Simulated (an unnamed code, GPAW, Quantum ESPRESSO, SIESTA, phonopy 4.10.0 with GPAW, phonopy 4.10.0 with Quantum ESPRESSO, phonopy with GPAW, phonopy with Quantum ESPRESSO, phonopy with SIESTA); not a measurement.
# TePd (P6_3/mmc): frozen phonons in the unit cell

Aim: the zone-centre modes of TePd (P6_3/mmc) from the forces on displaced atoms, in more than one program.

Program: Quantum ESPRESSO 7.5. Level of theory: DFT LDA, scalar-relativistic, plane waves, JTH PAW pseudopotentials (first level). Results are calculated unless marked as measured.

This is a report of a sequence of runs, with most program output left out.

In doubt: a PseudoDojo file used here is known to give poor structures and forces (step 10), which bears on pressures, cells, forces and phonons.

### 1. The starting structure

It takes space group P6_3/mmc (No. 194, hexagonal). The conventional cell has a = 4.152 Å, b = 4.152 Å, c = 5.672 Å, α = 90.00°, β = 90.00°, γ = 120.00°. Nearest to Te lie 6 Pd at 2.79 Å. Pd has 6 Te at 2.79 Å and 2 Pd at 2.84 Å nearest. Farther neighbours and most contacts between anions are not listed.

### 2. A probe with smearing

A cheap run with smearing and empty bands tells whether the crystal has a gap, which sets the smearing width and the k meshes later on.

This step: DFT LDA, scalar-relativistic, plane waves, PAW; PAW set soft_1 (unnamed code).

input.yaml reads:

```yaml
crystal:
  lattice:
    - [4.1521, 0.0, 0.0]
    - [-2.07605, 3.5958240791, 0.0]
    - [0.0, 0.0, 5.6719]
  atoms:
    - { symbol: Te, position: [0.3333333333, 0.6666666667, 0.25] }
    - { symbol: Te, position: [0.6666666667, 0.3333333333, 0.75] }
    - { symbol: Pd, position: [0.0, 0.0, 0.0] }
    - { symbol: Pd, position: [0.0, 0.0, 0.5] }
kpoints:
  mp_grid: { grid: [6, 6, 4] }
hamiltonian:
  xc: lda
  pseudopotentials: { kind: paw, paw: { folder: soft_1 }, xc_functional: pbe }
scf:
  occupations: { method: gaussian, width: 0.1 }
output:
  forces: true
  stress: true
  eigenvalues: true
```

On the command line:

```
$ dft run input.yaml --threads 4 --pin off --max-ram 9216MiB --backend cpu --events-out ev --progress --plain --runs-dir out
```

The job ended after 8 s (4 threads of Intel Xeon at 2.70GHz, shared host; peak memory 0.42 GiB; 4.5 s of CPU time).

Numbers from this step:

| Item | Value |
| --- | --- |
| pressure | -3.587 GPa |
| volume per atom | 21.17 Å³ |
| gap on the k-mesh | 0 eV |

No gap opens on this mesh, so smearing is kept; the start stands at -3.6 GPa.

### 3. Relaxing the cell, Quantum ESPRESSO LDA

A level has its own equilibrium cell, which is sought here; levels that aren't relaxed below take the first one's cell. Plane waves with JTH PAW potentials: the basis doesn't move with the atoms and converges with the cutoff.

This step: DFT LDA, scalar-relativistic, plane waves, JTH PAW pseudopotentials (Quantum ESPRESSO 7.5).

relax.py reads:

```python
import os
import numpy as np
from ase.io import read, write
from ase.calculators.espresso import Espresso, EspressoProfile
from ase.constraints import FixSymmetry
from ase.optimize import BFGS
from ase.filters import FrechetCellFilter

def calculator(label):
    return Espresso(profile=EspressoProfile(command='mpirun -n 4 pw.x -nk 4', pseudo_dir=os.path.abspath('pseudo')), directory=label,
                    pseudopotentials={'Te': 'Te.upf', 'Pd': 'Pd.upf'}, kpts=(12, 12, 8),
                    input_data=dict(ecutwfc=54.0, ecutrho=270.0, occupations='smearing', smearing='fd', degauss=0.00735, conv_thr=1e-10,
                                    mixing_beta=0.7, electron_maxstep=200, tprnfor=True, tstress=True, disk_io='none'))

atoms = read('POSCAR')
atoms.set_constraint(FixSymmetry(atoms, symprec=1e-3))
atoms.calc = calculator('relax')
opt = BFGS(FrechetCellFilter(atoms), trajectory='relax.traj')
if not opt.run(fmax=0.002, steps=80):
    raise RuntimeError('relaxation not converged')
print('cell', atoms.cell.cellpar().round(4), 'volume per atom', round(atoms.get_volume() / len(atoms), 4))
```

POSCAR reads:

```
Te Pd
 1.0000000000000000
     4.1520999999999999    0.0000000000000000    0.0000000000000000
    -2.0760500000000000    3.5958240790999998    0.0000000000000000
     0.0000000000000000    0.0000000000000000    5.6718999999999999
 Te  Pd 
   2   2
Direct
  0.3333333333000000  0.6666666667000000  0.2500000000000000
  0.6666666667000000  0.3333333333000000  0.7499999999999999
  0.0000000000000000  0.0000000000000000  0.0000000000000000
  0.0000000000000000  0.0000000000000000  0.5000000000000000
```

On the command line:

```
$ python relax.py
```

Step by step:

```csv
step,energy less that of the first step (eV),volume (Å³)
1,0.0000,84.68
2,-0.0035,84.41
3,-0.0116,82.98
4,-0.0118,83.00
5,-0.0137,83.19
6,-0.0137,83.13
7,-0.0137,83.08
```

```csv
"conventional cell, symmetrised",before,after,change
a (Å),4.152,4.148,-0.1 %
b (Å),4.152,4.148,-0.1 %
c (Å),5.672,5.577,-1.7 %
volume (Å³/atom),21.17,20.77,-1.9 %
```

The relaxed structure:

```
Te Pd
1.0
     4.14753    0.00000    0.00000
    -2.07376    3.59186    0.00000
     0.00000    0.00000    5.57668
Te Pd
2 2
Direct
  0.33333 0.66667 0.25000
  0.66667 0.33333 0.75000
  0.00000 0.00000 0.00000
  0.00000 0.00000 0.50000
```

Worked out from the results:

```yaml
volume_per_atom: 20.77 Å³
```

The cutoff is raised for this step, since the stress converges more slowly than the forces and a low one would shrink the cell.

### 4. Displaced cells, Quantum ESPRESSO LDA (own cell)

At the zone centre all cells move alike, so single atoms of the unit cell are moved, by 0.02 Å along the few directions that symmetry leaves unlike.

forces.py reads:

```python
import os
import numpy as np
from ase.io import read, write
from ase.calculators.espresso import Espresso, EspressoProfile
from glob import glob

def calculator(label):
    return Espresso(profile=EspressoProfile(command='mpirun -n 4 pw.x -nk 4', pseudo_dir=os.path.abspath('pseudo')), directory=label,
                    pseudopotentials={'Te': 'Te.upf', 'Pd': 'Pd.upf'}, kpts=(12, 12, 8),
                    input_data=dict(ecutwfc=40.0, ecutrho=200.0, occupations='smearing', smearing='fd', degauss=0.00735, conv_thr=1e-10,
                                    mixing_beta=0.7, electron_maxstep=200, tprnfor=True, tstress=False, disk_io='none'))

forces = []
for name in sorted(glob('POSCAR-*')):
    atoms = read(name, format='vasp')
    atoms.calc = calculator(name.replace('POSCAR', 'disp'))
    forces.append(atoms.get_forces())
    print(name, 'energy', round(atoms.get_potential_energy(), 6), 'eV  largest force', round(float(abs(forces[-1]).max()), 5), 'eV/A', flush=True)
np.save('forces.npy', np.array(forces))
```

POSCAR reads:

```
Te Pd
 1.0000000000000000
     4.1475278359676615    0.0000000000000000    0.0000000000000000
    -2.0737639179838308    3.5918644688510932    0.0000000000000000
     0.0000000000000000    0.0000000000000000    5.5766795000000000
 Te  Pd 
   2   2
Direct
  0.3333333333333333  0.6666666666666666  0.2500000000000000
  0.6666666666666665  0.3333333333333333  0.7499999999999999
  0.0000000000000000  0.0000000000000000  0.0000000000000000
  0.0000000000000000  0.0000000000000000  0.5000000000000000
```

displace.py reads:

```python
import phonopy
from phonopy.interface.calculator import read_crystal_structure, write_supercells_with_displacements

cell, info = read_crystal_structure('POSCAR', interface_mode='vasp')
ph = phonopy.Phonopy(cell, supercell_matrix=[1, 1, 1], primitive_matrix='P')
ph.generate_displacements(distance=0.02)
write_supercells_with_displacements('vasp', ph.supercell, ph.supercells_with_displacements)
ph.save('phonopy_disp.yaml')
print(len(ph.supercells_with_displacements), 'displaced supercells of', len(ph.supercell), 'atoms')
```

On the command line:

```
$ python displace.py
$ python forces.py
```

Hardware: 4 MPI ranks.

The largest force components lie between 0.091 and 0.14 eV/Å. The forces are taken at 40 Ry, well under the cutoff of the relaxation, so they carry a larger basis error.

### 5. From forces to phonons, Quantum ESPRESSO LDA (own cell)

Forces over shifts give the constants, symmetry fills in the rest, and the drift of the forces is removed so that the acoustic modes vanish at Γ.

phonons.py reads:

```python
import numpy as np
import phonopy

ph = phonopy.load('phonopy_disp.yaml', produce_fc=False, is_nac=False)
f = np.load('forces.npy')
ph.forces = f - f.mean(axis=1, keepdims=True)
ph.produce_force_constants()
ph.symmetrize_force_constants()
ph.run_qpoints([[0, 0, 0]])
print('THz', np.round(ph.qpoints.frequencies[0], 3))
ph.set_irreps([0, 0, 0], degeneracy_tolerance=0.05)
ph.show_irreps()
```

On the command line:

```
$ python phonons.py
```

Numbers from this step:

```yaml
highest_optical_zone_centre_mode_no_lo_to_term: 190.3 cm⁻¹
lowest_optical_zone_centre_mode: 85.8 cm⁻¹
```

No LO-TO term; unit eigenvectors of the mass-weighted matrix. The modes at Γ (shares of kinetic energy by element, %):

```csv
mode,frequency (cm⁻¹),Te %,Pd %
1,0.0,55,45
2,0.0,55,45
3,0.0,55,45
4,85.8,0,100
5,85.8,0,100
6,113.3,100,0
7,113.3,100,0
8,123.8,45,55
9,131.2,100,0
10,144.5,45,55
11,144.5,45,55
12,190.3,0,100
```

Displacements in mode 4 (85.8 cm⁻¹), the largest set to 1:
```
Te1  0.00  0.00  0.00
Te2  0.00  0.00  0.00
Pd3 -1.00 -0.93  0.00
Pd4  1.00  0.93  0.00
```

Displacements in mode 12 (190.3 cm⁻¹), the largest set to 1:
```
Te1  0.00  0.00  0.00
Te2  0.00  0.00  0.00
Pd3  0.00  0.00 -1.00
Pd4  0.00  0.00  1.00
```

The lowest optical mode at Γ lies at 86 cm⁻¹.

### 6. Relaxing the cell, GPAW LDA

A level has its own equilibrium cell, which is sought here; levels that aren't relaxed below take the first one's cell. Plane waves don't move with the atoms and converge with the cutoff; the PAW setups add fixed atomic parts.

This step: DFT LDA, scalar-relativistic, plane waves, GPAW PAW setups (GPAW 26.7.0).

relax.py reads:

```python
import os
import numpy as np
from ase.io import read, write
from gpaw import GPAW, PW, FermiDirac
from ase.constraints import FixSymmetry
from ase.optimize import BFGS
from ase.filters import FrechetCellFilter

def calculator(label):
    return GPAW(mode=PW(650), xc='LDA', kpts={'size': (12, 12, 8), 'gamma': True}, occupations=FermiDirac(0.1),
                convergence={'forces': 1e-4, 'density': 1e-7}, maxiter=200, txt=label + '.txt')

atoms = read('POSCAR')
atoms.set_constraint(FixSymmetry(atoms, symprec=1e-3))
atoms.calc = calculator('relax')
opt = BFGS(FrechetCellFilter(atoms), trajectory='relax.traj')
if not opt.run(fmax=0.002, steps=80):
    raise RuntimeError('relaxation not converged')
print('cell', atoms.cell.cellpar().round(4), 'volume per atom', round(atoms.get_volume() / len(atoms), 4))
```

POSCAR is that of step 4.

On the command line:

```
$ mpirun -n 4 gpaw python relax.py
```

Step by step:

```csv
step,energy less that of the first step (eV),volume (Å³)
1,0.0000,83.08
2,-0.0024,82.86
3,-0.0077,81.76
4,-0.0078,81.78
5,-0.0078,81.81
6,-0.0078,81.84
7,-0.0079,81.83
8,-0.0079,81.81
9,-0.0079,81.79
```

```csv
"conventional cell, symmetrised",before,after,change
a (Å),4.148,4.121,-0.6 %
b (Å),4.148,4.121,-0.6 %
c (Å),5.577,5.562,-0.3 %
volume (Å³/atom),20.77,20.45,-1.5 %
```

The relaxed structure:

```xyz
4
Lattice="4.1209 0.0000 0.0000 -2.0604 3.5688 0.0000 0.0000 0.0000 5.5617" Properties=species:S:1:pos:R:3 pbc="T T T"
Te    0.0000    2.3792    1.3904
Te    2.0604    1.1896    4.1713
Pd    0.0000    0.0000    0.0000
Pd    0.0000    0.0000    2.7808
```

Worked out from the results:

| Item | Value |
| --- | --- |
| volume per atom | 20.45 Å³ |

Its volume is 1.5 % below that of the first level. The cutoff is raised for this step, since the stress converges more slowly than the forces and a low one would shrink the cell.

### 7. Displaced cells, GPAW LDA (own cell)

forces.py reads:

```python
import os
import numpy as np
from ase.io import read, write
from gpaw import GPAW, PW, FermiDirac
from glob import glob
from ase.parallel import parprint, world

def calculator(label):
    return GPAW(mode=PW(600), xc='LDA', kpts={'size': (12, 12, 8), 'gamma': True}, occupations=FermiDirac(0.1),
                convergence={'forces': 1e-4, 'density': 1e-7}, maxiter=200, txt=label + '.txt')

forces = []
for name in sorted(glob('POSCAR-*')):
    atoms = read(name, format='vasp')
    atoms.calc = calculator(name.replace('POSCAR', 'disp'))
    forces.append(atoms.get_forces())
    parprint(name, 'energy', round(atoms.get_potential_energy(), 6), 'eV  largest force', round(float(abs(forces[-1]).max()), 5), 'eV/A', flush=True)
if world.rank == 0:
    np.save('forces.npy', np.array(forces))
```

POSCAR reads:

```
Te Pd
 1.0000000000000000
     4.1208824820959489    0.0000000000000000    0.0000000000000000
    -2.0604412160479741    3.5687889299391200    0.0000000000000000
     0.0000000000000000    0.0000000000000000    5.5616934999999987
 Te  Pd 
   2   2
Direct
  0.3333333333333333  0.6666666666666667  0.2500000000000000
  0.6666666666666665  0.3333333333333334  0.7500000000000001
  0.0000000000000000  0.0000000000000000  0.0000000000000000
  0.0000000000000000  0.0000000000000000  0.5000000000000000
```

displace.py is that of step 4.

On the command line:

```
$ python displace.py
$ mpirun -n 4 gpaw python forces.py
```

Numbers from this step:

```
net force left over, by displaced cell : 0, 0 eV/Å
```

The largest force components lie between 0.089 and 0.14 eV/Å.

### 8. From forces to phonons, GPAW LDA (own cell)

phonons.py is that of step 5.

On the command line:

```
$ python phonons.py
```

Worked out from the results:

| Quantity | Value |
| --- | --- |
| highest optical zone-centre mode (no LO-TO term) | 189.7 cm⁻¹ |
| lowest optical zone-centre mode | 77.21 cm⁻¹ |

No LO-TO term; unit eigenvectors of the mass-weighted matrix. Modes at Γ, with each element's share of the kinetic energy:

```csv
mode,frequency (cm⁻¹),Te %,Pd %
1,0.0,55,45
2,0.0,55,45
3,0.0,55,45
4,77.2,0,100
5,77.2,0,100
6,110.5,100,0
7,110.5,100,0
8,117.8,45,55
9,131.3,100,0
10,136.7,45,55
11,136.7,45,55
12,189.7,0,100
```

Displacements in mode 4 (77.2 cm⁻¹), the largest set to 1:
```
Te1  0.00  0.00  0.00
Te2  0.00  0.00  0.00
Pd3 -0.27 -1.00  0.00
Pd4  0.27  1.00  0.00
```

Displacements in mode 6 (110.5 cm⁻¹), the largest set to 1:
```
Te1  0.00 -1.00  0.00
Te2  0.00  1.00  0.00
Pd3  0.00  0.00  0.00
Pd4  0.00  0.00  0.00
```

The highest optical mode goes from 190.3 cm⁻¹ in the first level to 189.7 cm⁻¹, in a cell 1.5 % smaller.

### 9. Side by side: Quantum ESPRESSO LDA JTH PAW 40 (own cell) and GPAW LDA 600 (own cell)

Modes are matched by rank at each shared wavevector, so modes of unlike symmetry can be paired where their order differs.

Worked out from the results:

```
root-mean-square difference : 5.97 cm⁻¹
largest difference          : 8.59 cm⁻¹
```

Mode numbers are those of the first run; the acoustic modes at Γ are left out. Frequencies side by side, by row:

```csv
q (reciprocal lattice),mode,Quantum ESPRESSO LDA JTH PAW 40 (own cell) (cm⁻¹),GPAW LDA 600 (own cell) (cm⁻¹)
0 0 0,4,85.8,77.21
0 0 0,5,85.8,77.21
0 0 0,6,113.3,110.5
0 0 0,7,113.3,110.5
0 0 0,8,123.8,117.8
0 0 0,9,131.2,131.3
0 0 0,10,144.5,136.7
0 0 0,11,144.5,136.7
0 0 0,12,190.3,189.7
```

The largest difference on the solved modes is 8.6 cm⁻¹, 4.5 % of the first level's highest frequency, between 86 and 77 cm⁻¹ as paired by rank.

### 10. Relaxing the cell, SIESTA LDA DZP

A level has its own equilibrium cell, which is sought here; levels that aren't relaxed below take the first one's cell. Strictly confined atomic orbitals (DZP) keep the basis small; forces then carry an error of the basis and a ripple from the real-space grid.

This step: DFT LDA, numerical atomic orbitals (DZP), PseudoDojo norm-conserving pseudopotentials converted to PSML (SIESTA 5.4.2).

relax.py reads:

```python
import os
import numpy as np
from ase.io import read, write
from ase.units import Rydberg
from ase.calculators.siesta import Siesta
from ase.calculators.siesta.parameters import Species
from ase.constraints import FixSymmetry
from ase.optimize import BFGS
from ase.filters import FrechetCellFilter

def calculator(label):
    return Siesta(label='siesta', directory=label, command='mpirun -n 4 siesta < PREFIX.fdf > PREFIX.out', xc='PW92', basis_set='DZP',
                  energy_shift=0.005 * Rydberg, mesh_cutoff=800 * Rydberg, spin='non-polarized', pseudo_path=os.path.abspath('pseudo'), symlink_pseudos=True,
                  species=[Species(symbol=e, basis_set='DZP', pseudopotential=e + '.psml') for e in ['Te', 'Pd']],
                  fdf_arguments={'kgrid.MonkhorstPack': ['12 0 0 0.0', '0 12 0 0.0', '0 0 8 0.0'], 'SCF.DM.Tolerance': 1e-6, 'MaxSCFIterations': 200, 'SCF.MustConverge': True,
                                 'ElectronicTemperature': '0.1 eV', 'SCF.Mixer.Weight': 0.2, 'SCF.Mixer.History': 8, 'Diag.ParallelOverK': True,
                                 'Grid.CellSampling': ['0.5 0.5 0.0', '0.5 0.0 0.5', '0.0 0.5 0.5']})

atoms = read('POSCAR')
atoms.set_constraint(FixSymmetry(atoms, symprec=1e-3))
atoms.calc = calculator('relax')
opt = BFGS(FrechetCellFilter(atoms), trajectory='relax.traj')
if not opt.run(fmax=0.002, steps=80):
    raise RuntimeError('relaxation not converged')
print('cell', atoms.cell.cellpar().round(4), 'volume per atom', round(atoms.get_volume() / len(atoms), 4))
```

POSCAR reads:

```
Te Pd
 1.0000000000000000
     4.1475278359676615    0.0000000000000000    0.0000000000000000
    -2.0737639179838308    3.5918644688510932    0.0000000000000000
     0.0000000000000000    0.0000000000000000    5.5766795000000000
 Te  Pd 
   2   2
Direct
  0.3333333333333333  0.6666666666666666  0.2500000000000000
  0.6666666666666665  0.3333333333333333  0.7499999999999999
  0.0000000000000000  0.0000000000000000  0.0000000000000000
  0.0000000000000000  0.0000000000000000  0.5000000000000000
```

On the command line:

```
$ python relax.py
```

The steps of the relaxation:

```csv
step,energy less that of the first step (eV),largest force (eV/Å),volume (Å³)
1,0.0000,0.0001,83.08
2,-0.0007,0.0002,83.20
3,-0.0021,0.0000,83.72
4,-0.0021,0.0000,83.73
5,-0.0021,0.0000,83.75
6,-0.0021,0.0001,83.75
7,-0.0021,0.0000,83.74
8,-0.0021,0.0000,83.73
```

```csv
"conventional cell, symmetrised",before,after,change
a (Å),4.148,4.156,+0.2 %
b (Å),4.148,4.156,+0.2 %
c (Å),5.577,5.598,+0.4 %
volume (Å³/atom),20.77,20.93,+0.8 %
```

Final coordinates:

```
CELL_PARAMETERS angstrom
4.15568 0.00000 0.00000
-2.07784 3.59893 0.00000
0.00000 0.00000 5.59844
ATOMIC_POSITIONS crystal
Te 0.33333 0.66667 0.25000
Te 0.66667 0.33333 0.75000
Pd 0.00000 0.00000 0.00000
Pd 0.00000 0.00000 0.50000
```

Numbers from this step:

| Quantity | Value |
| --- | --- |
| volume per atom | 20.93 Å³ |

Its volume is 0.8 % above that of the first level.

(Part 1 of 2 ends here.)

[Host names and launcher messages were left out of these logs when they were recorded.]

[Logs are printed without paths, hosts, clocks, repeated set-up lines and the standing remarks that a program may print on its own settings, such as how far it seeks lower states.]

[Hosts, paths, dates, database ids (printed as entryN), source tags and the programs' standing remarks are cut or masked in the printed files.]
